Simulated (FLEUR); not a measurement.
# Magnetic state of TbAs from several starts, part 2 of 3

Does TbAs prefer parallel or opposed moments?

FLEUR MaX-R8.1; PBE with U = 4.3 eV, J = 0.7 eV on Tb f; all-electron FLAPW, Dirac cores, scalar-relativistic bands.

So far, largest spin moment in the muffin-tin sphere (μB): step 2 (start 1: ferro +) 5.99.

## Step 3: Start 2: antiferro q=(0,1/2,1/2) +-

Another pattern of signs weighs the neighbour shells otherwise.

The cell is doubled to 4 atoms to hold this order. The mesh is halved along the doubled vector, so that both cells sample the same points. The k list default-1 (kpts.xml, not shown) is a Γ-centred 8×4×8 mesh.

The input, inp.xml:

```
<?xml version="1.0" encoding="UTF-8" standalone="no"?>
<fleurInput fleurInputVersion="0.39">
   <comment>
      TbAs
   </comment>
   <calculationSetup>
      <cutoffs Kmax="3.6" Gmax="10.8" GmaxXC="10.8" numbands="0"/>
      <scfLoop itmax="130" minDistance="0.0001" maxIterBroyd="15" imix="Anderson" alpha="0.05" precondParam="0.0" spinf="2.0" sdNocoIR="T"/>
      <coreElectrons ctail="T" frcor="F" kcrel="0" coretail_lmax="0"/>
      <xcFunctional name="pbe" relativisticCorrections="F"/>
      <magnetism jspins="2"/>
      <soc l_soc="F" theta="0.0" phi="0.0" spav="F"/>
      <expertModes spex="0" secvar="F"/>
      <geometryOptimization l_f="F" forcealpha="1.0" forcemix="BFGS" epsdisp="0.00001" epsforce="0.00001"/>
      <ldaU l_linMix="F" mixParam="0.05" spinf="1.0"/>
   </calculationSetup>
   <cell>
      <bzIntegration valenceElectrons="68.0" mode="hist" fermiSmearingEnergy="0.00036749">
         <kPointListSelection listName="default-1"/>
         <xi:include xmlns:xi="http://www.w3.org/2001/XInclude" href="kpts.xml"> </xi:include>
      </bzIntegration>
      <xi:include xmlns:xi="http://www.w3.org/2001/XInclude" href="sym.xml"> </xi:include>
      <bulkLattice scale="1.0">
         <bravaisMatrix>
            <row-1>    0.0000000000000000     5.5028824748351992     5.5028824748351992</row-1>
            <row-2>   11.0057649496703984     0.0000000000000000    11.0057649496703984</row-2>
            <row-3>   11.0057649496703984     5.5028824748351992     5.5028824748351992</row-3>
         </bravaisMatrix>
      </bulkLattice>
   </cell>
   <atomSpecies>
      <species name="Terbium (T6.001" element="Tb" atomicNumber="65">
         <mtSphere radius="2.68" gridPoints="885" logIncrement="0.015"/>
         <atomicCutoffs lmax="10" lnonsphr="8"/>
         <electronConfig flipSpins="F">
            <coreConfig>(1s1/2) (2s1/2) (2p1/2) (2p3/2) (3s1/2) (3p1/2) (3p3/2) (4s1/2) (3d3/2) (3d5/2) (4p1/2) (4p3/2) (4d3/2) (4d5/2)</coreConfig>
            <valenceConfig>(5s1/2) (5p1/2) (5p3/2) (6s1/2) (4f5/2) (4f7/2)</valenceConfig>
            <stateOccupation state="(4f5/2)" spinUp="3.0" spinDown="0.8571428571429"/>
            <stateOccupation state="(4f7/2)" spinUp="4.0" spinDown="1.1428571428571"/>
         </electronConfig>
         <energyParameters s="6" p="6" d="5" f="4"/>
         <ldaU l="3" U="4.3" J="0.7" l_amf="F"/>
         <lo type="SCLO" l="0" n="5" eDeriv="0"/>
         <lo type="SCLO" l="1" n="5" eDeriv="0"/>
      </species>
      <species name="Terbium (T-6.001" element="Tb" atomicNumber="65">
         <mtSphere radius="2.68" gridPoints="885" logIncrement="0.015"/>
         <atomicCutoffs lmax="10" lnonsphr="8"/>
         <electronConfig flipSpins="F">
            <coreConfig>(1s1/2) (2s1/2) (2p1/2) (2p3/2) (3s1/2) (3p1/2) (3p3/2) (4s1/2) (3d3/2) (3d5/2) (4p1/2) (4p3/2) (4d3/2) (4d5/2)</coreConfig>
            <valenceConfig>(5s1/2) (5p1/2) (5p3/2) (6s1/2) (4f5/2) (4f7/2)</valenceConfig>
            <stateOccupation state="(4f5/2)" spinUp="0.8571428571429" spinDown="3.0"/>
            <stateOccupation state="(4f7/2)" spinUp="1.1428571428571" spinDown="4.0"/>
         </electronConfig>
         <energyParameters s="6" p="6" d="5" f="4"/>
         <ldaU l="3" U="4.3" J="0.7" l_amf="F"/>
         <lo type="SCLO" l="0" n="5" eDeriv="0"/>
         <lo type="SCLO" l="1" n="5" eDeriv="0"/>
      </species>
      <species name="Arsenic (As)" element="As" atomicNumber="33">
         <mtSphere radius="2.68" gridPoints="885" logIncrement="0.014"/>
         <atomicCutoffs lmax="10" lnonsphr="8"/>
         <electronConfig flipSpins="F">
            <coreConfig>(1s1/2) (2s1/2) (2p1/2) (2p3/2) (3s1/2) (3p1/2) (3p3/2)</coreConfig>
            <valenceConfig>(4s1/2) (3d3/2) (3d5/2) (4p1/2) (4p3/2)</valenceConfig>
            <stateOccupation state="(4p1/2)" spinUp="0.500000" spinDown="0.500000"/>
            <stateOccupation state="(4p3/2)" spinUp="1.000000" spinDown="1.000000"/>
         </electronConfig>
         <energyParameters s="4" p="4" d="3" f="4"/>
      </species>
   </atomSpecies>
   <atomGroups>
      <atomGroup species="Terbium (T6.001">
         <relPos label="                   1">1.000/2.000 .0000000000 1.000/2.000</relPos>
         <force calculate="T" relaxXYZ="TTT"/>
      </atomGroup>
      <atomGroup species="Terbium (T-6.001">
         <relPos label="                   2">1.000/2.000 1.000/2.000 1.000/2.000</relPos>
         <force calculate="T" relaxXYZ="TTT"/>
      </atomGroup>
      <atomGroup species="Arsenic (As)">
         <relPos label="                   3">.0000000000 .0000000000 .0000000000</relPos>
         <force calculate="T" relaxXYZ="TTT"/>
      </atomGroup>
      <atomGroup species="Arsenic (As)">
         <relPos label="                   4">.0000000000 1.000/2.000 .0000000000</relPos>
         <force calculate="T" relaxXYZ="TTT"/>
      </atomGroup>
   </atomGroups>
   <output dos="F" band="F" slice="F">
      <bandDOS minEnergy="-.5*Htr" maxEnergy="0.5*Htr" sigma="0.015" storeEVData="T"/>
      <plotting iplot="0" polar="F">
         <plot TwoD="T" vec1="  1.0  0.0  0.0" vec2="  0.0  1.0  0.0" vec3="  0.0  0.0  1.0" zero="  0.0  0.0  0.0" file="plot"/>
      </plotting>
      <moessbauerParams electricFieldGradient="F" isomerShift="F" coreHyperfine="F" valenceHyperfine="F"/>
   </output>
</fleurInput>
```

The input, crystal.txt:

```
TbAs
&input film=F cartesian=F /
0.00000000000  2.91200000000  2.91200000000
5.82400000000  0.00000000000  5.82400000000
5.82400000000  2.91200000000  2.91200000000
1.8897261246
1.0 1.0 1.0

4
65 0.50000000000  0.00000000000  0.50000000000 : 6.001
65 0.50000000000  0.50000000000  0.50000000000 : -6.001
33 0.00000000000  0.00000000000  0.00000000000
33 0.00000000000  0.50000000000  0.00000000000

&kpt div1=8 div2=4 div3=8 gamma=T /
```

Run with:

```
> OMP_NUM_THREADS=1 inpgen -f crystal.txt > inpgen.log  # inp.xml is then edited as shown
> OMP_NUM_THREADS=1 mpirun -n 4 fleur_MPI > fleur.log
```

The program printed:

```text
[banner, memory and clock lines left out]
Welcome to FLEUR        (www.flapw.de)
      MaX-Release 8.1          (www.max-centre.eu)

 ========== k-point set info ==========
 Selected k-point list: default-1
 k-point list type: mesh
 0 x 0 x 0
 Number of k points: 80

 ------------Calculation Setup---------------------------
 Number of PE/node        :            4
 Number of OMP-threads    :            1
 k-points in parallel     :            4
 pe's per k-point         :            1
 No of k-point loops      :           20
 Eigenvalue solver        :       lapack
 Number of basis functions:          561
 Approximate size of matrices (H+S) per k-point:         0.005 GB
 Iteration:     1   Distance:      45.11137791 me/bohr^3
 Iteration:     2   Distance:      34.53814605 me/bohr^3
 Iteration:     3   Distance:      32.80898988 me/bohr^3
 Iteration:     4   Distance:      34.75656201 me/bohr^3
 Iteration:     5   Distance:      22.53595363 me/bohr^3
 Iteration:     6   Distance:      29.81318721 me/bohr^3
 Iteration:     7   Distance:       3.06197679 me/bohr^3
 Iteration:     8   Distance:       2.68691681 me/bohr^3
 Iteration:     9   Distance:       1.32395000 me/bohr^3
 Iteration:    10   Distance:       1.21420112 me/bohr^3
 Iteration:    11   Distance:       1.05300534 me/bohr^3
 Iteration:    12   Distance:       0.93838499 me/bohr^3
 Iteration:    13   Distance:       0.84701135 me/bohr^3
 Iteration:    14   Distance:       0.75853192 me/bohr^3
 Iteration:    15   Distance:       0.68050545 me/bohr^3
 Iteration:    16   Distance:       0.64770957 me/bohr^3
 Iteration:    17   Distance:       0.42259201 me/bohr^3
 Iteration:    18   Distance:       0.17786628 me/bohr^3
 Iteration:    19   Distance:       0.22016601 me/bohr^3
 Iteration:    20   Distance:       0.02788533 me/bohr^3
 Iteration:    21   Distance:       0.03094258 me/bohr^3
 Iteration:    22   Distance:       0.00353289 me/bohr^3
 Iteration:    23   Distance:       0.00244899 me/bohr^3
 Iteration:    24   Distance:       0.00237276 me/bohr^3
 Iteration:    25   Distance:       0.00016489 me/bohr^3
 Iteration:    26   Distance:       0.00002224 me/bohr^3

 ********************************************************************
 Run finished successfully
 Stop message:
   all done
 ********************************************************************

--- out.xml (last complete iteration) ---
<iteration numberForCurrentRun="   26" overallNumber="   26">
         [... left out ...]
         <bandgap value="0.0000107599" units="eV"/>
         <sumValenceSingleParticleEnergies value="-27.4559064052" units="Htr"/>
         <FermiEnergy value="0.2988247582" units="Htr"/>
         <valenceDensity>
            <mtCharges spin="1">
               <mtCharge atomType="1" total="11.4002898" s="1.0642045" p="2.9738434" d="0.3917302" f="6.9679925"/>
               <mtCharge atomType="2" total="5.4166500" s="1.0568712" p="2.9528871" d="0.3215104" f="1.0828704"/>
               <mtCharge atomType="3" total="7.2394538" s="0.8021134" p="1.4222261" d="5.0067443" f="0.0058070"/>
               <mtCharge atomType="4" total="7.2224864" s="0.8004468" p="1.4054611" d="5.0075557" f="0.0062345"/>
            </mtCharges>
            <mtCharges spin="2">
               <mtCharge atomType="1" total="5.4166499" s="1.0568712" p="2.9528871" d="0.3215103" f="1.0828703"/>
               <mtCharge atomType="2" total="11.4002899" s="1.0642045" p="2.9738434" d="0.3917302" f="6.9679925"/>
               <mtCharge atomType="3" total="7.2224864" s="0.8004468" p="1.4054611" d="5.0075557" f="0.0062345"/>
               <mtCharge atomType="4" total="7.2394538" s="0.8021134" p="1.4222261" d="5.0067443" f="0.0058070"/>
            </mtCharges>
            <spinDependentCharge spin="1" total="34.0000000" interstitial="2.7211199" mtSpheres="31.2788801"/>
            <spinDependentCharge spin="2" total="34.0000000" interstitial="2.7211199" mtSpheres="31.2788801"/>
            <totalCharge value="67.9999999999"/>
         </valenceDensity>
         [... left out ...]
         <magneticMomentsInMTSpheres units="muBohr">
            <globalMagMoment atomType="1" vec="0.00000   0.00000   5.98364"/>
            <localMagMoment atomType="1" vec="0.00000   0.00000   5.98364"/>
            <globalMagMoment atomType="2" vec="0.00000   0.00000  -5.98364"/>
            <localMagMoment atomType="2" vec="0.00000   0.00000  -5.98364"/>
            <globalMagMoment atomType="3" vec="0.00000   0.00000   0.01697"/>
            <localMagMoment atomType="3" vec="0.00000   0.00000   0.01697"/>
            <globalMagMoment atomType="4" vec="0.00000   0.00000  -0.01697"/>
            <localMagMoment atomType="4" vec="0.00000   0.00000  -0.01697"/>
         </magneticMomentsInMTSpheres>
         [... left out ...]
         <totalEnergy value="   -27960.6043030094" units="Htr">
            <sumOfEigenvalues value="   -17018.8983303341">
               <coreElectrons value="-16991.4424239289"/>
               <valenceElectrons value="-27.4559064052"/>
            </sumOfEigenvalues>
            <densityCoulombPotentialIntegral value="-46387.0198612326"/>
            <densityEffectivePotentialIntegral value="-47278.4704082749"/>
            <chargeDenXCDenIntegral value="-682.7216782813"/>
            <FockExchangeEnergyValence value="0.0000000000"/>
            <FockExchangeEnergyCore value="0.0000000000"/>
         [... left out ...]
            <dftUCorrection value="-1.0488990698"/>
            <tkbTimesEntropy value="0.0000069224"/>
            <freeEnergy value="-27960.6043099318"/>
            <extrapolationTo0K value="-27960.6043064706"/>
         </totalEnergy>
         [... left out ...]
         <ldaUDensityMatrixConvergence>
            <distance spin="1" distance="0.000001"/>
            <distance spin="2" distance="0.000001"/>
         </ldaUDensityMatrixConvergence>
         <densityConvergence units="me/bohr^3">
            <chargeDensity spin="1" distance="0.0000156188"/>
            <chargeDensity spin="2" distance="0.0000132957"/>
            <overallChargeDensity distance="0.0000186235"/>
            <spinDensity distance="0.0000222399"/>
         </densityConvergence>
      </iteration>
```

Wall time 3.8 min (4 MPI ranks of Arm Neoverse V1, shared host); peak memory 0.51 GiB.

Spin moment in the muffin-tin sphere by atom:

| atom | spin moment in the muffin-tin sphere (μB) |
| --- | --- |
| Tb1 | 5.98 |
| Tb2 | -5.98 |
| As3 | 0.02 |
| As4 | -0.02 |

Read from the output:

```yaml
free_energy: -760846.8035 eV
program_s_band_gap_on_this_mesh_in_a_metal_only_a_level_spacing: 1.08e-5 eV
magnetization: 0 μB
final_state: antiferromagnetic
```

It lies 1.64 meV a seeded atom over the first start, and its largest moment is 5.98 μB against 5.99 μB.

## Step 4: Run 3 (antiferro q=(0,0,1/2) +-)

Reversing part of the moments tests the sign of the couplings between them.

The cell is doubled to 4 atoms to hold this order. The mesh is halved along the doubled vector, so that both cells sample the same points. The k list default-1 (kpts.xml, not shown) is a Γ-centred 8×8×4 mesh.

inp.xml, as its differences from that of step 3:

```diff
@@ -25,4 +25,4 @@
             <row-1>    0.0000000000000000     5.5028824748351992     5.5028824748351992</row-1>
-            <row-2>   11.0057649496703984     0.0000000000000000    11.0057649496703984</row-2>
-            <row-3>   11.0057649496703984     5.5028824748351992     5.5028824748351992</row-3>
+            <row-2>    5.5028824748351992     0.0000000000000000     5.5028824748351992</row-2>
+            <row-3>   11.0057649496703984    11.0057649496703984     0.0000000000000000</row-3>
          </bravaisMatrix>
@@ -73,3 +73,3 @@
       <atomGroup species="Terbium (T6.001">
-         <relPos label="                   1">1.000/2.000 .0000000000 1.000/2.000</relPos>
+         <relPos label="                   1">1.000/2.000 1.000/2.000 .0000000000</relPos>
          <force calculate="T" relaxXYZ="TTT"/>
@@ -81,7 +81,4 @@
       <atomGroup species="Arsenic (As)">
-         <relPos label="                   3">.0000000000 .0000000000 .0000000000</relPos>
-         <force calculate="T" relaxXYZ="TTT"/>
-      </atomGroup>
-      <atomGroup species="Arsenic (As)">
-         <relPos label="                   4">.0000000000 1.000/2.000 .0000000000</relPos>
+         <relPos label="                   3">.0000000000 .0000000000 -1.000/4.000</relPos>
+         <relPos label="                   4">.0000000000 .0000000000 1.000/4.000</relPos>
          <force calculate="T" relaxXYZ="TTT"/>
```

The input, crystal.txt:

```
TbAs
&input film=F cartesian=F /
0.00000000000  2.91200000000  2.91200000000
2.91200000000  0.00000000000  2.91200000000
5.82400000000  5.82400000000  0.00000000000
1.8897261246
1.0 1.0 1.0

4
65 0.50000000000  0.50000000000  0.25000000000 : 6.001
65 0.50000000000  0.50000000000  0.75000000000 : -6.001
33 0.00000000000  0.00000000000  0.00000000000
33 0.00000000000  0.00000000000  0.50000000000

&kpt div1=8 div2=8 div3=4 gamma=T /
```

The program printed:

```text
[banner, memory and clock lines left out]
Welcome to FLEUR        (www.flapw.de)
      MaX-Release 8.1          (www.max-centre.eu)

 ========== k-point set info ==========
 Selected k-point list: default-1
 k-point list type: mesh
 0 x 0 x 0
 Number of k points: 80

 [... set-up left out ...]
 Iteration:     1   Distance:      45.04925282 me/bohr^3
 Iteration:     2   Distance:      34.50115727 me/bohr^3
 Iteration:     3   Distance:      32.82052178 me/bohr^3
 Iteration:     4   Distance:      36.63597831 me/bohr^3
 Iteration:     5   Distance:      23.45366674 me/bohr^3
[...]
[... left out ...]
            <freeEnergy value="-27960.6044859197"/>
            <extrapolationTo0K value="-27960.6044801866"/>
         </totalEnergy>
         [... left out ...]
         <ldaUDensityMatrixConvergence>
            <distance spin="1" distance="0.000008"/>
            <distance spin="2" distance="0.000008"/>
         </ldaUDensityMatrixConvergence>
         <densityConvergence units="me/bohr^3">
            <chargeDensity spin="1" distance="0.0000602305"/>
            <chargeDensity spin="2" distance="0.0000612573"/>
            <overallChargeDensity distance="0.0000894365"/>
            <spinDensity distance="0.0000822280"/>
         </densityConvergence>
      </iteration>
```

It took 3.5 min on 4 MPI ranks; peak memory 0.52 GiB.

Spin moment in the muffin-tin sphere by atom:

| atom | spin moment in the muffin-tin sphere (μB) |
| --- | --- |
| Tb1 | 6.00 |
| Tb2 | -6.00 |
| As3 | 0.00 |
| As4 | 0.00 |

Numbers from this step:

```
free energy                                                       : -760846.8083 eV
program's band gap on this mesh (in a metal only a level spacing) : 4.72e-8 eV
magnetization                                                     : 0 μB
final state                                                       : antiferromagnetic
```

It lies 0.750 meV a seeded atom under the first start, and its largest moment is 6.00 μB against 5.99 μB.

## Step 5: The states side by side

Free energies are divided by the number of seeded atoms, so that cells of unlike size compare. Wavevectors q in the names are fractions of the primitive cell's reciprocal vectors.

Orders:

| start | final state | typed order kept | energy over the lowest (meV a seeded atom) | largest sphere moment (μB) | net moment (μB a primitive cell) | mesh matched | CPU time (s) |
| --- | --- | --- | --- | --- | --- | --- | --- |
| ferro + | ferromagnetic | yes | 0.7496 | 5.993 | 6 | yes | 100.1 |
| antiferro q=(0,1/2,1/2) +- | antiferromagnetic | yes | 2.394 | 5.984 | 0 | yes | 903 |
| antiferro q=(0,0,1/2) +- | antiferromagnetic | yes | 0 | 5.995 | 0 | yes | 847.9 |

[end of part 2 of 3]

[Logs and program files are shortened in this print: banners, set-up blocks, solver, clock and traceback lines can be left out without a mark of their own.]

[Logs are printed without paths, hosts, clocks, repeated set-up lines and the standing remarks that a program may print on its own settings, such as how far it seeks lower states.]

[Hosts, paths, dates, database ids (printed as entryN), source tags and the programs' standing remarks are cut or masked in the printed files.]

[Where a cell is said to come from a database of computed structures, the database is the Materials Project.]
